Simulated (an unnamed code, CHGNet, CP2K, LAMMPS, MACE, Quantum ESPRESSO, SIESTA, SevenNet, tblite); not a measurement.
## Quantum ESPRESSO on Mg2+ TFSI- in gamma-butyrolactone at 370 K (110 atoms): settings against a plane-wave reference

How do the settings of Quantum ESPRESSO change the result for Mg2+ TFSI- in gamma-butyrolactone at 370 K (110 atoms)? A plane-wave run serves as the yardstick.

Main program and level: Quantum ESPRESSO 7.5; the method is named at each step.

### Step 1. The starting structure

The cell holds 110 atoms: 4 N, 8 S, 24 O, 24 C, 24 F, 24 H and 2 Mg. Cell: a = 11.534 Å, b = 11.534 Å, c = 11.534 Å, α = 90.0°, β = 90.0°, γ = 90.0°. 4 gamma-butyrolactone, 2 Mg2+, 4 TFSI- placed at random, at 1.64 g/cm³; overlaps pushed apart, then 10 ps at 550 K with divalent ions of Li, Roberts, Chakravorty and Merz (J. Chem. Theory Comput. 9, 2733 (2013)); MMFF94 bonds, angles, torsions, charges and radii (Halgren, J. Comput. Chem. 17, 490 (1996)) in harmonic and 12-6 forms; charges of ions scaled by 0.8. Snapshot after 30 ps at 370 K and fixed volume.

The yardstick, on the same geometry:

```
method                                           : Kohn-Sham DFT, PBE, PAW, plane waves (unnamed code); cutoff 420 eV, Γ point, fermi-dirac smearing of 0.05 eV; PAW set soft_2
r.m.s. force component                           : 1.235 eV/Å
longest force                                    : 6.308 eV/Å
pressure                                         : 3.196 GPa
gap (highest filled to lowest empty level) : 3.652 eV
SCF cycles                                       : 10
time                                             : 18 s on 4 threads of Arm Neoverse V2, shared host
CPU time                                         : 69 s
```

### Step 2. PBE, sssp-1.3.0-efficiency, 60/480 Ry

Method: Kohn-Sham DFT, PBE, SSSP efficiency 1.3.0 pseudopotentials, plane waves.

pw.in reads:

```
&control
  calculation = 'scf'
  pseudo_dir = './pseudo'
  outdir = './tmp'
  disk_io = 'none'
  tprnfor = .true.
  tstress = .true.
/
&system
  ibrav = 0
  nat = 110
  ntyp = 7
  ecutwfc = 60
  ecutrho = 480
  nosym = .true.
  occupations = 'smearing'
  smearing = 'fd'
  degauss = 0.003675
/
&electrons
  conv_thr = 5.5e-07
  electron_maxstep = 100
  mixing_beta = 0.4
  mixing_mode = 'plain'
  diagonalization = 'david'
/
ATOMIC_SPECIES
N 14.007 N.upf
S 32.060 S.upf
O 15.999 O.upf
C 12.011 C.upf
F 18.998 F.upf
H 1.008 H.upf
Mg 24.305 Mg.upf
CELL_PARAMETERS angstrom
11.53383 0.00000 0.00000
0.00000 11.53383 0.00000
0.00000 0.00000 11.53383
ATOMIC_POSITIONS crystal
N 0.32052 0.00396 0.69988
S 0.19182 0.05137 0.69700
O 0.11005 0.00051 0.61849
O 0.14337 0.07327 0.81219
C 0.22230 0.20135 0.64295
F 0.31152 0.25087 0.70530
F 0.25566 0.20625 0.52764
F 0.13139 0.27676 0.65219
S 0.38242 0.02243 0.57980
O 0.31436 0.01647 0.47443
O 0.47528 0.11265 0.57506
C 0.45514 0.87457 0.58705
F 0.55696 0.87823 0.64536
F 0.37781 0.80316 0.64052
F 0.47619 0.84275 0.47631
N 0.05284 0.56982 0.45117
S 0.94101 0.63084 0.40770
O 0.93669 0.74887 0.43985
O 0.91758 0.62202 0.28445
C 0.83878 0.53887 0.47143
F 0.73264 0.58853 0.48705
F 0.82307 0.43851 0.41181
F 0.87630 0.50182 0.57839
S 0.14961 0.65514 0.46948
O 0.21999 0.67721 0.36752
O 0.12542 0.75816 0.54476
C 0.23050 0.56676 0.55122
F 0.19360 0.56960 0.66262
F 0.24063 0.45324 0.51796
F 0.34352 0.60408 0.54384
N 0.68008 0.95544 0.41882
S 0.78812 0.03944 0.41545
O 0.88723 0.99531 0.47630
O 0.81590 0.10065 0.31056
C 0.74489 0.16501 0.50820
F 0.71292 0.13564 0.61592
F 0.83739 0.24126 0.51278
F 0.65378 0.22298 0.45424
S 0.67810 0.87847 0.30482
O 0.79194 0.84942 0.25533
O 0.59793 0.78172 0.30814
C 0.61433 0.97794 0.20464
F 0.58680 0.08156 0.26037
F 0.68739 0.00105 0.11496
F 0.51140 0.93879 0.15604
N 0.73068 0.77779 0.77576
S 0.85926 0.82750 0.77439
O 0.93304 0.77554 0.85954
O 0.92036 0.84353 0.66543
C 0.84728 0.98069 0.82119
F 0.90368 0.05236 0.74354
F 0.73202 0.01801 0.83207
F 0.89742 0.99380 0.92785
S 0.67436 0.76120 0.89654
O 0.75732 0.74491 0.99101
O 0.57167 0.83148 0.91489
[... 50 atom lines left out ...]
H 0.32912 0.86972 0.00207
H 0.26444 0.81931 0.87110
Mg 0.84325 0.70737 0.13112
Mg 0.01203 0.89066 0.51212
K_POINTS gamma
```

On the command line:

```sh
$ OMP_NUM_THREADS=1 mpirun -np 4 pw.x -in pw.in > output.txt
```

What it wrote:

```text
Program PWSCF
     gamma-point specific algorithms are used
     one sub-group per band group will be used
     scalapack distributed-memory algorithm (size of sub-group:  2*  2 procs)
     Parallelization info
     sticks:   dense  smooth     PW     G-vecs:    dense   smooth      PW
     Min        4529    2263    561               459630   162352   20246
     Max        4532    2266    564               459640   162358   20249
     Sum       18121    9057   2249              1838535   649419   80989
     bravais-lattice index     =            0
     lattice parameter (alat)  =      21.7958  a.u.
     unit-cell volume          =   10354.2164 (a.u.)^3
     number of atoms/cell      =          110
     number of atomic types    =            7
     number of electrons       =       504.00
     number of Kohn-Sham states=          302
     kinetic-energy cutoff     =      60.0000  Ry
     charge density cutoff     =     480.0000  Ry
     scf convergence threshold =      5.5E-07
     mixing beta               =       0.4000
     number of iterations used =            8  plain     mixing
     Exchange-correlation= SLA  PW   PBX  PBC
                           (   1   4   3   4   0   0   0)
     crystal axes: (cart. coord. in units of alat)
               a(1) = (   1.000000   0.000000   0.000000 )
               a(2) = (   0.000000   1.000000   0.000000 )
               a(3) = (   0.000000   0.000000   1.000000 )
     reciprocal axes: (cart. coord. in units 2 pi/alat)
               b(1) = (  1.000000  0.000000  0.000000 )
               b(2) = (  0.000000  1.000000  0.000000 )
               b(3) = (  0.000000  0.000000  1.000000 )
     PseudoPot. # 1 for N :
     Pseudo is Ultrasoft + core correction, Zval =  5.0
     PseudoPot. # 2 for S :
     Pseudo is Ultrasoft + core correction, Zval =  6.0
     PseudoPot. # 3 for O :
     Pseudo is Projector augmented-wave + core cor, Zval =  6.0
     PseudoPot. # 4 for C :
     Pseudo is Projector augmented-wave + core cor, Zval =  4.0
     PseudoPot. # 5 for F :
     Pseudo is Ultrasoft, Zval =  7.0
     PseudoPot. # 6 for H :
     Pseudo is Ultrasoft, Zval =  1.0
     PseudoPot. # 7 for Mg:
     Pseudo is Projector augmented-wave + core cor, Zval =  2.0
     atomic species   valence    mass     pseudopotential
     N                 5.00    14.00700     N ( 1.00)
     S                 6.00    32.06000     S ( 1.00)
     O                 6.00    15.99900     O ( 1.00)
     C                 4.00    12.01100     C ( 1.00)
     F                 7.00    18.99800     F ( 1.00)
     H                 1.00     1.00800     H ( 1.00)
     Mg                2.00    24.30500     Mg( 1.00)
     No symmetry found
   Cartesian axes
     number of k points=     1  Fermi-Dirac smearing, width (Ry)=  0.0037
                       cart. coord. in units 2pi/alat
        k(    1) = (   0.0000000   0.0000000   0.0000000), wk =   2.0000000
     Dense  grid:   919268 G-vectors     FFT dimensions: ( 160, 160, 160)
     Smooth grid:   324710 G-vectors     FFT dimensions: ( 108, 108, 108)
     Check: negative core charge=   -0.000001
     Initial potential from superposition of free atoms
     starting charge     503.9966, renormalised to     504.0000
     Starting wfcs are  368 randomized atomic wfcs
     Self-consistent Calculation
     iteration #  1     ecut=    60.00 Ry     beta= 0.40
     negative rho (up, down):  1.002E-08 0.000E+00
     total energy              =   -2973.71523310 Ry
     estimated scf accuracy    <      16.43842000 Ry
     iteration #  2     ecut=    60.00 Ry     beta= 0.40
     negative rho (up, down):  1.384E-07 0.000E+00
     total energy              =   -2977.35588584 Ry
     estimated scf accuracy    <       1.95553951 Ry
     iteration #  3     ecut=    60.00 Ry     beta= 0.40
     negative rho (up, down):  5.702E-07 0.000E+00
     total energy              =   -2977.53895831 Ry
     estimated scf accuracy    <       0.46169216 Ry
     iteration #  4     ecut=    60.00 Ry     beta= 0.40
     negative rho (up, down):  1.721E-06 0.000E+00
     total energy              =   -2977.55710176 Ry
     estimated scf accuracy    <       0.11765980 Ry
     iteration #  5     ecut=    60.00 Ry     beta= 0.40
     negative rho (up, down):  2.300E-06 0.000E+00
     total energy              =   -2977.56644627 Ry
     estimated scf accuracy    <       0.01526800 Ry
     iteration #  6     ecut=    60.00 Ry     beta= 0.40
     negative rho (up, down):  2.575E-06 0.000E+00
     total energy              =   -2977.56838517 Ry
     estimated scf accuracy    <       0.00197553 Ry
     iteration #  7     ecut=    60.00 Ry     beta= 0.40
[...]
total energy              =   -2977.56926512 Ry
     estimated scf accuracy    <       0.00036469 Ry
     iteration #  8     ecut=    60.00 Ry     beta= 0.40
[...]
total energy              =   -2977.56931696 Ry
     estimated scf accuracy    <       0.00003744 Ry
     iteration #  9     ecut=    60.00 Ry     beta= 0.40
[...]
total energy              =   -2977.56932395 Ry
     estimated scf accuracy    <       0.00001292 Ry
     iteration # 10     ecut=    60.00 Ry     beta= 0.40
[...]
total energy              =   -2977.56932689 Ry
     estimated scf accuracy    <       0.00000119 Ry
     iteration # 11     ecut=    60.00 Ry     beta= 0.40
     negative rho (up, down):  2.839E-06 0.000E+00
     End of self-consistent calculation
          k = 0.0000 0.0000 0.0000 ( 40495 PWs)   bands (ev):
   -27.6443 -27.4869 -27.3069 -26.8257 -26.7444 -26.5482 -26.4935 -26.4374
   -25.5217 -25.2873 -25.2387 -24.9971 -24.8763 -24.7885 -24.7783 -24.6978
   -24.5932 -24.5502 -24.4426 -24.3869 -24.3452 -24.3445 -24.2883 -24.1580
   -24.1493 -23.1905 -23.0000 -22.7959 -22.7061 -22.6773 -22.5530 -22.5206
   -22.3886 -21.9372 -21.7571 -21.2727 -20.6505 -20.5029 -20.4239 -20.1221
   -20.0661 -19.8341 -19.8171 -19.6361 -19.5672 -19.4707 -19.2654 -18.7786
[...]
6.0094   6.1030   6.1896   6.2555   6.3028   6.3386   6.4022   6.5539
     6.6121   6.6672   6.7106   6.7736   6.8818   6.9276   6.9795   7.0421
     7.1001   7.1522   7.2407   7.3231   7.4307   7.4493   7.4776   7.5314
     7.6358   7.7063   7.7597   7.8563   7.8596   7.9055
     the Fermi energy is     1.5524 ev
!    total energy              =   -2977.56932696 Ry
     estimated scf accuracy    <       0.00000049 Ry
     smearing contrib. (-TS)   =      -0.00000000 Ry
     internal energy E=F+TS    =   -2977.56932696 Ry
     The total energy is F=E-TS. E is the sum of the following terms:
     one-electron contribution =   -3142.51359601 Ry
     hartree contribution      =    1767.87783104 Ry
     xc contribution           =    -625.79786228 Ry
     ewald contribution        =    -538.23103290 Ry
     one-center paw contrib.   =    -438.90466682 Ry
     convergence has been achieved in  11 iterations
     negative rho (up, down):  2.839E-06 0.000E+00
     Forces acting on atoms (cartesian axes, Ry/au):
     atom    1 type  1   force =    -0.06854666    0.02725159    0.03980577
     atom    2 type  2   force =     0.00108185    0.07647920    0.10312384
     atom    3 type  3   force =    -0.03045565   -0.03394628   -0.05655821
     atom    4 type  3   force =     0.03423953   -0.01583778   -0.01827692
     atom    5 type  4   force =     0.01780243    0.08743864   -0.04348775
     atom    6 type  5   force =    -0.02517172   -0.02136518   -0.00128531
[...]
atom  108 type  6   force =     0.01563008    0.01220728   -0.02669915
     atom  109 type  7   force =     0.00015812    0.02552740    0.04409028
     atom  110 type  7   force =     0.02177122   -0.00070167    0.03568348
     Total force =     0.847083     Total SCF correction =     0.001761
     Computing stress (Cartesian axis) and pressure
     negative rho (up, down):  2.839E-06 0.000E+00
          total   stress  (Ry/bohr**3)                   (kbar)     P=       34.83
   0.00025686  -0.00002965   0.00004329           37.79       -4.36        6.37
  -0.00002965   0.00020888  -0.00003489           -4.36       30.73       -5.13
   0.00004329  -0.00003489   0.00024455            6.37       -5.13       35.98
     Message from routine punch:
     Nothing written, as per user request (disk_io='none')
```

Banners, paths, timers and routine set-up lines are dropped from the logs unmarked, and long logs keep their key lines alone; longer cuts are marked.

Numbers from this run, and their distance from the reference:

```
r.m.s. force component                           : 1.199 eV/Å
r.m.s. difference of force components            : 104.7 meV/Å
longest difference of force vectors              : 404.4 meV/Å
force difference over r.m.s. force               : 8.483 %
slope of forces against the reference's          : 0.9679
correlation of force components                  : 0.9967
gap (highest filled to lowest empty level) : 3.681 eV
gap difference                                   : 0.0281 eV
pressure                                         : 3.483 GPa
pressure difference                              : 0.2874 GPa
```

Length of the force difference by element (eV/Å):

```tsv
element	atoms	mean	most
C	24	0.14	0.38
F	24	0.32	0.40
H	24	0.012	0.018
Mg	2	0.0061	0.0074
N	4	0.072	0.076
O	24	0.074	0.14
S	8	0.098	0.12
```

Levels nearest the highest filled one (eV from it): -1.21, -1.20, -1.15, -1.11, -1.00, -0.97, -0.95, -0.90, -0.85, -0.82, -0.45, 0.00, 3.68, 4.02, 4.08, 4.16, 4.38, 4.60, 4.80, 4.88, 5.10, 5.19, 5.31, 5.36.

A closer look about C27, which bears the longest force: 10 atoms, nearest first, numbered in the order of the input, with positions taken from that point.

```tsv
atom	x	y	z	distance (Å)	bonds	Fx	Fy	Fz (eV/Å)
C27	0.00	0.00	0.00	0.00	4	4.35	-2.98	2.74
F28	-0.43	0.03	1.28	1.35	1	0.17	-0.21	0.27
F29	0.12	-1.31	-0.38	1.37	1	-0.93	0.45	-0.14
F30	1.30	0.43	-0.09	1.38	1	-0.28	0.26	0.63
S24	-0.93	1.02	-0.94	1.67	4	2.25	4.96	-1.72
N16	-2.05	0.04	-1.15	2.35	2	-2.83	-1.84	-0.66
O25	-0.12	1.27	-2.12	2.48	1	-0.41	0.16	-0.08
O26	-1.21	2.21	-0.07	2.52	2	0.68	-1.32	-0.55
F14	1.70	2.73	1.03	3.37	1	0.89	-0.41	-0.37
H69	2.66	-0.06	-2.22	3.46	1	-0.67	-0.08	0.53
```

Forces lie 8.5 % from the reference's.

### Step 3. PBE, sssp-1.3.0-efficiency, 35/280 Ry

Method: Kohn-Sham DFT, PBE, SSSP efficiency 1.3.0 pseudopotentials, plane waves.

Edit pw.in of step 2 so:

```diff
@@ -12,4 +12,4 @@
   ntyp = 7
-  ecutwfc = 60
-  ecutrho = 480
+  ecutwfc = 35
+  ecutrho = 280
   nosym = .true.
```

On the command line:

```sh
$ OMP_NUM_THREADS=1 mpirun -np 2 pw.x -in pw.in > output.txt
```

What it wrote:

```text
[banner, memory and clock lines left out]
Program PWSCF
     gamma-point specific algorithms are used
     bravais-lattice index     =            0
     lattice parameter (alat)  =      21.7958  a.u.
     unit-cell volume          =   10354.2164 (a.u.)^3
[... lines left out ...]
     number of k points=     1  Fermi-Dirac smearing, width (Ry)=  0.0037
[... lines left out ...]
     total energy              =   -2973.52482482 Ry
[... lines left out ...]
     total energy              =   -2976.87130970 Ry
[... lines left out ...]
     total energy              =   -2977.01745824 Ry
[... lines left out ...]
     total energy              =   -2977.04451582 Ry
[... lines left out ...]
     total energy              =   -2977.04451687 Ry
[... lines left out ...]
     the Fermi energy is     1.5512 ev
!    total energy              =   -2977.04451723 Ry
[... lines left out ...]
     The total energy is F=E-TS. E is the sum of the following terms:
     one-electron contribution =   -3141.52752695 Ry
     hartree contribution      =    1767.39225542 Ry
     xc contribution           =    -625.70659041 Ry
     ewald contribution        =    -538.23103716 Ry
     one-center paw contrib.   =    -438.97161813 Ry
     convergence has been achieved in  11 iterations
     negative rho (up, down):  8.413E-06 0.000E+00
     Forces acting on atoms (cartesian axes, Ry/au):
     atom    1 type  1   force =    -0.06810715    0.02696394    0.04048410
     atom    2 type  2   force =     0.00112970    0.07697862    0.10321755
     atom    3 type  3   force =    -0.03120992   -0.03434348   -0.05809024
[...]
atom  109 type  7   force =     0.00018702    0.02562216    0.04427979
     atom  110 type  7   force =     0.02168615   -0.00052978    0.03577132
     Total force =     0.849673     Total SCF correction =     0.000449
     Computing stress (Cartesian axis) and pressure
     negative rho (up, down):  8.413E-06 0.000E+00
          total   stress  (Ry/bohr**3)                   (kbar)     P=      -15.41
  -0.00008219  -0.00002590   0.00004105          -12.09       -3.81        6.04
  -0.00002590  -0.00013728  -0.00003454           -3.81      -20.19       -5.08
   0.00004105  -0.00003454  -0.00009475            6.04       -5.08      -13.94
     Message from routine punch:
     Nothing written, as per user request (disk_io='none')
```

Numbers from this run, and their distance from the reference:

```
r.m.s. force component                           : 1.203 eV/Å
r.m.s. difference of force components            : 102 meV/Å
longest difference of force vectors              : 390.5 meV/Å
force difference over r.m.s. force               : 8.261 %
slope of forces against the reference's          : 0.971
correlation of force components                  : 0.9968
gap (highest filled to lowest empty level) : 3.687 eV
gap difference                                   : 0.0349 eV
pressure                                         : -1.541 GPa
pressure difference                              : -4.737 GPa
energy less the same-level run's                 : 64.91 meV/atom
r.m.s. force difference from the same-level run  : 20.77 meV/Å
```

This is a coarse setting, run to see what it loses.

Against the first run (8.5 %), the force difference from the reference is 8.3 %: the change moves forces by 21 meV/Å r.m.s., so most of the difference comes from elsewhere.

### Step 4. Side by side

Differences are against the plane-wave reference, forces as r.m.s. over components; share is that over the reference's r.m.s. force, slope the least-squares factor from reference forces to these. Total energies of different programs have different zeros and aren't compared.

```tsv
run	Δ force, r.m.s. (meV/Å)	share (%)	slope	Δ pressure (GPa)	Δ gap (eV)	cores	CPU time	memory (GiB)
reference	-	-	-	-	-	4	69 s	2.1
QE PBE, sssp-1.3.0-efficiency, 60/480 Ry	105	8.48	0.968	0.287	0.0281	4	-	-
QE PBE, sssp-1.3.0-efficiency, 35/280 Ry (coarse)	102	8.26	0.971	-4.74	0.0349	2	-	-
```

Rows marked coarse were listed beforehand as settings not expected to be converged; some can still land near the reference.

CPU time is summed over cores on a shared host, where runs went side by side, so it is rough.

Within one program, basis, potentials and functional, energies share a zero. Each run against its twin at the usual cutoff or grid and solver:

```tsv
run	twin	Δ energy (meV/atom)	Δ force, r.m.s. (meV/Å)
QE PBE, sssp-1.3.0-efficiency, 35/280 Ry	sssp-1.3.0-efficiency, 60/480 Ry	64.9	20.8
```

### Step 5. Summary of results

* nearest in forces: QE PBE, sssp-1.3.0-efficiency, 35/280 Ry (coarse), 8.3 %

PBE on plane waves or a grid with other potentials, cutoffs or grids, coarse settings apart, differs from the reference by 8.5 % (QE PBE, sssp-1.3.0-efficiency, 60/480 Ry) of the r.m.s. force; potentials, valence shells or grid differ, and the table alone doesn't part them (QE's 60 Ry are 816 eV, against the reference's 420 eV). Runs with settings chosen to be coarse differ by 8.3 % (QE PBE, sssp-1.3.0-efficiency, 35/280 Ry), their programs' other errors included. At the same functional, the gap of these runs lies 0.03 eV above the reference's 3.65 eV. In pressure, QE PBE, sssp-1.3.0-efficiency, 35/280 Ry misses by -4.7 GPa, at the same functional; a cutoff this low leaves a large Pulay stress. The potentials hold different valence shells: 520 electrons in the reference, 504 in Quantum ESPRESSO with SSSP; this bears on differences. In our tests on small cells the SSSP efficiency potentials stood apart from two norm-conserving sets, for C–F bonds most and for P–O bonds less, so differences between them and other runs here needn't be the other run's error. The network of contacts between molecules at the start is that of the classical potential that made the cell, and needn't be the one that DFT or experiment would give. The reference's PBE has no dispersion term, which matters for the binding between molecules or layers. The density was typed from a rule of thumb and may lie off the real one at this temperature. The electronic-structure runs sample only Γ, in a cell whose shortest periodic width is 12 Å.

[Also dropped from logs without a mark: logging warnings of Python, and SIESTA's first energy breakdown and zero terms.]

[Logs are printed without paths, hosts, clocks, repeated set-up lines and the standing remarks that a program may print on its own settings, such as how far it seeks lower states.]

[Hosts, paths, dates, database ids (printed as entryN), source tags and the programs' standing remarks are cut or masked in the printed files.]

[The MMFF94 radii named for the starting cell were scaled by 0.96; in molecules described by MMFF94, hydrogen bound to N, O or S took a small fixed 12-6 site in their place.]
